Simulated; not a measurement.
Entries from a set of simulations; values are calculated unless marked as measured.

```xyz
3
Lattice="4.262 0.000 0.000 -2.131 3.691 0.000 0.000 0.000 6.569" Properties=species:S:1:pos:R:3 pbc="T T T" subject="Lattice dynamics of BiTeBr (P3m1)" method="DFT PBEsol, scalar-relativistic, plane waves, PAW" program="unnamed code" settings_of_one_run="cutoff 420 eV, 9×9×4 k-mesh, fixed occupations" cost="3 runs, 49 s in all on 4 threads of Intel Xeon Platinum 8488C (Sapphire Rapids), shared host (the runs of this entry)" notes="Spin-orbit coupling is left out, which can matter for the heavy elements here. These are harmonic frequencies at zero temperature: anharmonic shifts, linewidths and thermal expansion are left out." space_group_after_relaxation_within_0p01_a="P3m1" volume_per_atom="34.4 Å³" gap_on_the_k_mesh="1.11 eV" highest_optical_mode_at_the_zone_centre_no_lo_to_term="159 cm⁻¹" lowest_optical_zone_centre_mode="74.9 cm⁻¹" imaginary_modes_at_gamma_the_only_wavevector_solved="none"
Bi    0.000    0.000    0.038
Te    0.000    2.460    1.779
Br    2.131    1.230    4.753
```

[Logs are printed without paths, hosts, clocks, repeated set-up lines and the standing remarks that a program may print on its own settings, such as how far it seeks lower states.]

[Hosts, paths, dates, database ids (printed as entryN), source tags and the programs' standing remarks are cut or masked in the printed files.]
